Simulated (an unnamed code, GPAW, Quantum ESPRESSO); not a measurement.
# The valence band of MgTe as photoemission sees it, part 6 of 8

What would valence photoemission of MgTe look like, and what sets its shape?

unnamed code, Quantum ESPRESSO 7.5 and GPAW 26.7.0; DFT, PBE, plane-wave PAW, default files, scalar-relativistic (the session's first sound run).

So far. Step 4 (With LDA): At this level the gap is 2.32 eV on the path. Step 6 (Quantum ESPRESSO: self-consistent run): At this level the gap is 2.56 eV on the k-mesh of the self-consistent run, which can miss the band edges.

### Step 9. Quantum ESPRESSO: bands

Level of this step: DFT, PBE, plane waves, ultrasoft GBRV pseudopotentials, scalar-relativistic (Quantum ESPRESSO).

The bands are solved at chosen points on the fixed potential.

Input file bands.in:

```
&control
  calculation = 'bands'
  prefix = 'pes'
  outdir = './tmp'
  pseudo_dir = './pp'
  verbosity = 'high'
/
&system
  ibrav = 0
  nat = 4
  ntyp = 2
  ecutwfc = 40.0
  ecutrho = 200.0
  occupations = 'smearing'
  nbnd = 28
  smearing = 'fd'
  degauss = 0.00147
/
&electrons
  conv_thr = 4e-09
  mixing_beta = 0.5
  electron_maxstep = 120
  diago_full_acc = .true.
/
ATOMIC_SPECIES
Te 127.6000 te_pbe_v1.uspp.F.UPF
Mg 24.3050 mg_pbe_v1.4.uspp.F.UPF
CELL_PARAMETERS angstrom
 4.520000000 0.000000000 0.000000000
 -2.260000000 3.914434825 0.000000000
 0.000000000 0.000000000 7.330000000
ATOMIC_POSITIONS crystal
Te 0.666666667 0.333333333 0.885000000
Te 0.333333333 0.666666667 0.385000000
Mg 0.666666667 0.333333333 0.500000000
Mg 0.333333333 0.666666667 0.000000000
K_POINTS crystal
93
 0.00000000 0.00000000 0.00000000 1
 0.05000000 0.00000000 0.00000000 1
 0.10000000 0.00000000 0.00000000 1
 0.15000000 0.00000000 0.00000000 1
 0.20000000 0.00000000 0.00000000 1
 0.25000000 0.00000000 0.00000000 1
 ! [... 85 more points ...]
 0.33333300 0.33333300 0.05000000 1
 0.33333300 0.33333300 0.00000000 1
```

On the command line:

```console
$ OMP_NUM_THREADS=1 mpirun -n 2 pw.x -nk 2 -in bands.in > bands.out
```

The log of the run:

```text
[banner, memory and clock lines left out]
Program PWSCF v.7.5 starts

          URL

     Atomic positions and unit cell read from directory:
     ./tmp/pes.save/

     Message from routine setup:
     using ibrav=0 with symmetry is DISCOURAGED, use correct ibrav instead

     G-vector sticks info

     bravais-lattice index     =            0
     lattice parameter (alat)  =       8.5416  a.u.
     unit-cell volume          =     875.2015 (a.u.)^3
     number of atoms/cell      =            4
     number of atomic types    =            2
     number of electrons       =        32.00
     number of Kohn-Sham states=           28
     kinetic-energy cutoff     =      40.0000  Ry
     charge density cutoff     =     200.0000  Ry
     Exchange-correlation=  SLA  PW   PBX  PBC
                           (   1   4   3   4   0   0   0)

     celldm(1)=   8.541562  celldm(2)=   0.000000  celldm(3)=   0.000000
     celldm(4)=   0.000000  celldm(5)=   0.000000  celldm(6)=   0.000000

     crystal axes: (cart. coord. in units of alat)
               a(1) = (   1.000000   0.000000   0.000000 )
               a(2) = (  -0.500000   0.866025   0.000000 )
               a(3) = (   0.000000   0.000000   1.621681 )

     reciprocal axes: (cart. coord. in units 2 pi/alat)
               b(1) = (  1.000000  0.577350 -0.000000 )
               b(2) = (  0.000000  1.154701  0.000000 )
               b(3) = (  0.000000 -0.000000  0.616644 )

     PseudoPot. # 1 for Te read from file:
     ./pp/te_pbe_v1.uspp.F.UPF
     Pseudo is Ultrasoft + core correction, Zval =  6.0
     Generated by new atomic code, or converted to UPF format
     Using radial grid of  891 points,  5 beta functions with:
                l(1) =   0
                l(2) =   0
                l(3) =   1
                l(4) =   1
                l(5) =   2
     Q(r) pseudized with  6 coefficients,  rinner =    1.800   1.800   1.800
                                                       1.800   1.800

     PseudoPot. # 2 for Mg read from file:
     ./pp/mg_pbe_v1.4.uspp.F.UPF
     Pseudo is Ultrasoft, Zval = 10.0
     Generated by new atomic code, or converted to UPF format
     Using radial grid of  821 points,  7 beta functions with:
                l(1) =   0
                l(2) =   0
                l(3) =   0
                l(4) =   1
                l(5) =   1
                l(6) =   2
                l(7) =   2
     Q(r) pseudized with  8 coefficients,  rinner =    1.200   1.200   1.200
                                                       1.200   1.200

     atomic species   valence    mass     pseudopotential
     Te                6.00   127.60000     Te( 1.00)
     Mg               10.00    24.30500     Mg( 1.00)

     12 Sym. Ops. (no inversion) found ( 6 have fractional translation)

                                    s                        frac. trans.

      isym =  1     identity

 cryst.   s( 1) = (     1          0          0      )
                  (     0          1          0      )
                  (     0          0          1      )

 cart.    s( 1) = (  1.0000000  0.0000000  0.0000000 )
                  (  0.0000000  1.0000000  0.0000000 )
                  (  0.0000000  0.0000000  1.0000000 )

      isym =  2     180 deg rotation - cart. axis [0,0,1]

 cryst.   s( 2) = (    -1          0          0      )    f =(  0.0000000 )
                  (     0         -1          0      )       (  0.0000000 )
                  (     0          0          1      )       ( -0.5000000 )

 cart.    s( 2) = ( -1.0000000  0.0000000  0.0000000 )    f =(  0.0000000 )
                  (  0.0000000 -1.0000000  0.0000000 )       (  0.0000000 )
                  (  0.0000000  0.0000000  1.0000000 )       ( -0.8108407 )

      isym =  3      60 deg rotation - cryst. axis [0,0,1]

 cryst.   s( 3) = (     1          1          0      )    f =( -0.0000000 )
                  (    -1          0          0      )       (  0.0000000 )
                  (     0          0          1      )       ( -0.5000000 )

 cart.    s( 3) = (  0.5000000 -0.8660254  0.0000000 )    f =( -0.0000000 )
                  (  0.8660254  0.5000000  0.0000000 )       (  0.0000000 )
                  (  0.0000000  0.0000000  1.0000000 )       ( -0.8108407 )

      isym =  4      60 deg rotation - cryst. axis [0,0,-1]

 cryst.   s( 4) = (     0         -1          0      )    f =( -0.0000000 )
                  (     1          1          0      )       (  0.0000000 )
                  (     0          0          1      )       ( -0.5000000 )

 cart.    s( 4) = (  0.5000000  0.8660254  0.0000000 )    f =( -0.0000000 )
                  ( -0.8660254  0.5000000  0.0000000 )       (  0.0000000 )
                  (  0.0000000  0.0000000  1.0000000 )       ( -0.8108407 )

      isym =  5     120 deg rotation - cryst. axis [0,0,1]

 cryst.   s( 5) = (     0          1          0      )
                  (    -1         -1          0      )
                  (     0          0          1      )

 cart.    s( 5) = ( -0.5000000 -0.8660254  0.0000000 )
                  (  0.8660254 -0.5000000  0.0000000 )
                  (  0.0000000  0.0000000  1.0000000 )

      isym =  6     120 deg rotation - cryst. axis [0,0,-1]

 cryst.   s( 6) = (    -1         -1          0      )
                  (     1          0          0      )
                  (     0          0          1      )

 cart.    s( 6) = ( -0.5000000  0.8660254  0.0000000 )
                  ( -0.8660254 -0.5000000  0.0000000 )
                  (  0.0000000  0.0000000  1.0000000 )

      isym =  7     inv. 180 deg rotation - cart. axis [0,1,0]

 cryst.   s( 7) = (     1          0          0      )    f =( -0.0000000 )
                  (    -1         -1          0      )       (  0.0000000 )
                  (     0          0          1      )       ( -0.5000000 )

 cart.    s( 7) = (  1.0000000  0.0000000  0.0000000 )    f =( -0.0000000 )
                  (  0.0000000 -1.0000000  0.0000000 )       (  0.0000000 )
                  (  0.0000000  0.0000000  1.0000000 )       ( -0.8108407 )

      isym =  8     inv. 180 deg rotation - cart. axis [1,0,0]

 cryst.   s( 8) = (    -1          0          0      )
                  (     1          1          0      )
                  (     0          0          1      )

 cart.    s( 8) = ( -1.0000000  0.0000000  0.0000000 )
                  (  0.0000000  1.0000000  0.0000000 )
                  (  0.0000000  0.0000000  1.0000000 )

      isym =  9     inv. 180 deg rotation - cryst. axis [1,-1,0]

 cryst.   s( 9) = (     0          1          0      )    f =( -0.0000000 )
                  (     1          0          0      )       (  0.0000000 )
[...]
k(   15) = (   0.4333332   0.4041450   0.0000000), wk =   0.0215054
        k(   16) = (   0.4166665   0.4330124   0.0000000), wk =   0.0215054
[...]
cryst. coord.
[...]
k(   86) = (   0.3333330   0.3333330   0.3500000), wk =   0.0215054
        k(   87) = (   0.3333330   0.3333330   0.3000000), wk =   0.0215054
        k(   88) = (   0.3333330   0.3333330   0.2500000), wk =   0.0215054
        k(   89) = (   0.3333330   0.3333330   0.2000000), wk =   0.0215054
        k(   90) = (   0.3333330   0.3333330   0.1500000), wk =   0.0215054
        k(   91) = (   0.3333330   0.3333330   0.1000000), wk =   0.0215054
        k(   92) = (   0.3333330   0.3333330   0.0500000), wk =   0.0215054
        k(   93) = (   0.3333330   0.3333330   0.0000000), wk =   0.0215054

     Dense  grid:    41853 G-vectors     FFT dimensions: (  40,  40,  64)

     Smooth grid:    29971 G-vectors     FFT dimensions: (  36,  36,  60)

     The potential is recalculated from file :
     ./tmp/pes.save/charge-density

     Starting wfcs are   18 randomized atomic wfcs +   10 random wfcs

     Band Structure Calculation
     Davidson diagonalization with overlap

     Computing kpt #:     1  of    47 on this pool

     Computing kpt #:     2  of    47 on this pool

     Computing kpt #:     3  of    47 on this pool

     Computing kpt #:     4  of    47 on this pool

     Computing kpt #:     5  of    47 on this pool

     Computing kpt #:     6  of    47 on this pool

     Computing kpt #:     7  of    47 on this pool

     Computing kpt #:     8  of    47 on this pool

     Computing kpt #:     9  of    47 on this pool

     Computing kpt #:    10  of    47 on this pool

     Computing kpt #:    11  of    47 on this pool

     Computing kpt #:    12  of    47 on this pool

     Computing kpt #:    13  of    47 on this pool

     Computing kpt #:    14  of    47 on this pool

     Computing kpt #:    15  of    47 on this pool

     Computing kpt #:    16  of    47 on this pool

[...]
Computing kpt #:    40  of    47 on this pool

     Computing kpt #:    41  of    47 on this pool

     Computing kpt #:    42  of    47 on this pool

     Computing kpt #:    43  of    47 on this pool

     Computing kpt #:    44  of    47 on this pool

     Computing kpt #:    45  of    47 on this pool

     Computing kpt #:    46  of    47 on this pool

     Computing kpt #:    47  of    47 on this pool

     ethr =  1.25E-11,  avg # of iterations = 49.8

     End of band structure calculation

          k = 0.0000 0.0000 0.0000 (  3753 PWs)   bands (ev):

   -71.8358 -71.8358 -38.6094 -38.6088 -38.6046 -38.6046 -38.6045 -38.6045
    -7.1434  -6.4878  -0.0958   2.6568   2.6568   3.1597   3.1597   3.3131
     5.8695   6.1919   8.4754   8.4754   8.8914   9.4471   9.4471  10.4963
    10.4963  11.5851  11.6687  12.4343

          k = 0.0500 0.0289 0.0000 (  3755 PWs)   bands (ev):

   -71.8358 -71.8358 -38.6094 -38.6088 -38.6046 -38.6046 -38.6045 -38.6045
    -7.1316  -6.4809  -0.0791   2.5487   2.6303   3.0373   3.1504   3.3014
     5.9961   6.3068   8.4062   8.5234   8.9289   9.3989   9.5119  10.3074
    10.4368  11.4517  11.8025  12.5459

          k = 0.1000 0.0577 0.0000 (  3757 PWs)   bands (ev):

   -71.8358 -71.8358 -38.6094 -38.6089 -38.6046 -38.6046 -38.6045 -38.6045
    -7.0968  -6.4610  -0.0298   2.2680   2.5576   2.7322   3.1213   3.2647
     6.3037   6.5889   8.2649   8.6589   8.9938   9.3157   9.6986   9.9290
    10.3069  11.1288  12.2900  12.8400

          k = 0.1500 0.0866 0.0000 (  3769 PWs)   bands (ev):

   -71.8358 -71.8358 -38.6094 -38.6089 -38.6046 -38.6046 -38.6046 -38.6045
    -7.0407  -6.4303   0.0496   1.8988   2.3445   2.4541   3.0724   3.2006
     6.6638   6.8680   8.2132   8.8482   8.8856   9.4364   9.5574   9.9634
    10.2315  10.8663  12.8245  13.1216

          k = 0.2000 0.1155 0.0000 (  3753 PWs)   bands (ev):

   -71.8358 -71.8358 -38.6093 -38.6089 -38.6047 -38.6046 -38.6046 -38.6045
    -6.9661  -6.3923   0.1532   1.5104   1.9393   2.3362   3.0076   3.1059
     6.9384   6.9747   8.3974   8.6610   9.0086   9.3163   9.7590  10.1282
    10.4898  10.6948  12.8814  13.7084

          k = 0.2500 0.1443 0.0000 (  3737 PWs)   bands (ev):

   -71.8358 -71.8358 -38.6093 -38.6089 -38.6048 -38.6047 -38.6046 -38.6045
[...]
10.6941  10.9683  12.6546  13.8421

          k = 0.3000 0.1732 0.0000 (  3723 PWs)   bands (ev):

[...]
11.0347  11.5295  12.4086  13.5172

          k = 0.3500 0.2021 0.0000 (  3733 PWs)   bands (ev):

[...]
11.4514  12.1410  12.4317  13.2130

          k = 0.4000 0.2309 0.0000 (  3719 PWs)   bands (ev):

[...]
12.1255  12.7648  12.9161  13.0825

          k = 0.4500 0.2598 0.0000 (  3724 PWs)   bands (ev):

[...]
12.8151  13.2460  13.3376  13.5411

          k = 0.5000 0.2887 0.0000 (  3738 PWs)   bands (ev):

[...]
13.1970  13.5481  13.7409  13.8915

          k = 0.4833 0.3175 0.0000 (  3718 PWs)   bands (ev):

[...]
13.0526  13.4744  13.5535  14.0229

          k = 0.4667 0.3464 0.0000 (  3724 PWs)   bands (ev):

[...]
12.7498  13.3458  13.3587  13.9652

          k = 0.4500 0.3753 0.0000 (  3714 PWs)   bands (ev):

[...]
12.4159  13.2170  13.2320  13.6919

          k = 0.4333 0.4041 0.0000 (  3724 PWs)   bands (ev):

[...]
12.0876  13.0575  13.2184  13.4077

          k = 0.4167 0.4330 0.0000 (  3720 PWs)   bands (ev):

[...]
11.7765  12.8922  12.9773  13.4883

[...]
12.9606  13.6073  13.7838  13.9143

          k = 0.5000 0.2887 0.0308 (  3722 PWs)   bands (ev):

[...]
13.1351  13.5624  13.7512  13.8972

          k = 0.5000 0.2887 0.0000 (  3738 PWs)   bands (ev):

[...]
13.1970  13.5481  13.7409  13.8915

          k = 0.3333 0.5773 0.3083 (  3726 PWs)   bands (ev):

[...]
11.2836  11.2836  14.3555  14.3555

          k = 0.3333 0.5773 0.2775 (  3726 PWs)   bands (ev):

[...]
11.2923  11.2923  14.1922  14.1922

          k = 0.3333 0.5773 0.2467 (  3720 PWs)   bands (ev):

[...]
7.2683   7.2683   7.8980   8.8867   9.9066   9.9066  10.6600  10.6611
    11.3167  11.3167  13.8363  13.8363

          k = 0.3333 0.5773 0.2158 (  3720 PWs)   bands (ev):

   -71.8358 -71.8358 -38.6091 -38.6091 -38.6049 -38.6049 -38.6048 -38.6047
    -6.3251  -6.3251   0.1959   0.1959   0.9364   1.3851   2.4567   2.4567
     7.4252   7.4252   7.6537   9.0658   9.8845   9.8845  10.7271  10.7950
    11.3517  11.3517  13.4230  13.4230

          k = 0.3333 0.5773 0.1850 (  3720 PWs)   bands (ev):

   -71.8358 -71.8358 -38.6091 -38.6091 -38.6049 -38.6049 -38.6048 -38.6047
    -6.3259  -6.3259   0.2422   0.2422   0.8794   1.4633   2.3467   2.3467
     7.4283   7.6320   7.6320   9.1918   9.8568   9.8568  10.8015  11.0086
    11.3879  11.3879  13.0047  13.0047

          k = 0.3333 0.5773 0.1542 (  3723 PWs)   bands (ev):

   -71.8358 -71.8358 -38.6091 -38.6091 -38.6049 -38.6049 -38.6048 -38.6047
[... further rows ...]
```

This step gave:

```
gap on the path              : 2.556 eV
least direct gap on the path : 2.556 eV
```

Electronic bands along the path, in eV, zero at the valence-band maximum; v1 is the highest filled band, c1 the lowest empty one:

| point | v4 | v3 | v2 | v1 | c1 | c2 | c3 | c4 |
| --- | --- | --- | --- | --- | --- | --- | --- | --- |
| Γ | -0.66 | -0.15 | -0.15 | 0.00 | 2.56 | 2.88 | 5.16 | 5.16 |
| halfway | -1.76 | -1.09 | -0.38 | -0.34 | 3.51 | 3.86 | 4.96 | 5.55 |
| M | -2.09 | -1.42 | -1.08 | -0.61 | 2.98 | 3.80 | 4.24 | 5.45 |
| halfway | -2.09 | -1.81 | -1.19 | -1.11 | 3.74 | 4.04 | 4.83 | 5.65 |
| K | -2.60 | -1.58 | -1.51 | -1.51 | 3.42 | 5.78 | 5.78 | 6.04 |
| halfway | -2.13 | -1.30 | -0.68 | -0.44 | 4.33 | 4.37 | 4.66 | 4.84 |
| Γ | -0.66 | -0.15 | -0.15 | 0.00 | 2.56 | 2.88 | 5.16 | 5.16 |
| halfway | -0.59 | -0.59 | -0.23 | -0.23 | 3.04 | 3.25 | 5.18 | 5.18 |
| A | -0.42 | -0.42 | -0.42 | -0.42 | 3.43 | 3.43 | 5.40 | 5.40 |
| halfway | -1.11 | -1.11 | -0.77 | -0.77 | 3.76 | 3.76 | 4.96 | 4.96 |
| L | -1.06 | -1.06 | -0.97 | -0.97 | 3.14 | 3.14 | 4.10 | 4.10 |
| halfway | -1.70 | -1.70 | -0.77 | -0.77 | 3.60 | 3.60 | 4.69 | 4.69 |
| H | -2.17 | -2.17 | -0.69 | -0.69 | 3.82 | 3.82 | 5.10 | 5.10 |
| halfway | -1.20 | -1.20 | -0.93 | -0.93 | 4.14 | 4.14 | 5.02 | 5.02 |
| A | -0.42 | -0.42 | -0.42 | -0.42 | 3.43 | 3.43 | 5.40 | 5.40 |
| jump to L | -1.06 | -1.06 | -0.97 | -0.97 | 3.14 | 3.14 | 4.10 | 4.10 |
| halfway | -1.67 | -1.32 | -0.84 | -0.76 | 3.06 | 3.14 | 4.66 | 4.97 |
| M | -2.09 | -1.42 | -1.08 | -0.61 | 2.98 | 3.80 | 4.24 | 5.45 |
| jump to H | -2.17 | -2.17 | -0.69 | -0.69 | 3.82 | 3.82 | 5.10 | 5.10 |
| halfway | -2.48 | -1.78 | -1.09 | -1.09 | 3.91 | 4.57 | 4.57 | 5.96 |
| K | -2.60 | -1.58 | -1.51 | -1.51 | 3.42 | 5.78 | 5.78 | 6.04 |

On this path the gap is direct, 2.56 eV, with the valence top at Γ and the conduction bottom at Γ.

(Part 6 of 8 ends here.)

[Logs are printed without paths, hosts, clocks, repeated set-up lines and the standing remarks that a program may print on its own settings, such as how far it seeks lower states.]

[Hosts, paths, dates, database ids (printed as entryN), source tags and the programs' standing remarks are cut or masked in the printed files.]

[Maps of the electrostatic potential energy from the unnamed code leave out the sawtooth potential of an applied field or a dipole correction, so their vacuum need not be flat; work functions include it.]

[Peak lists hold at most the 14 tallest peaks of each spectrum; further lines can be left out.]
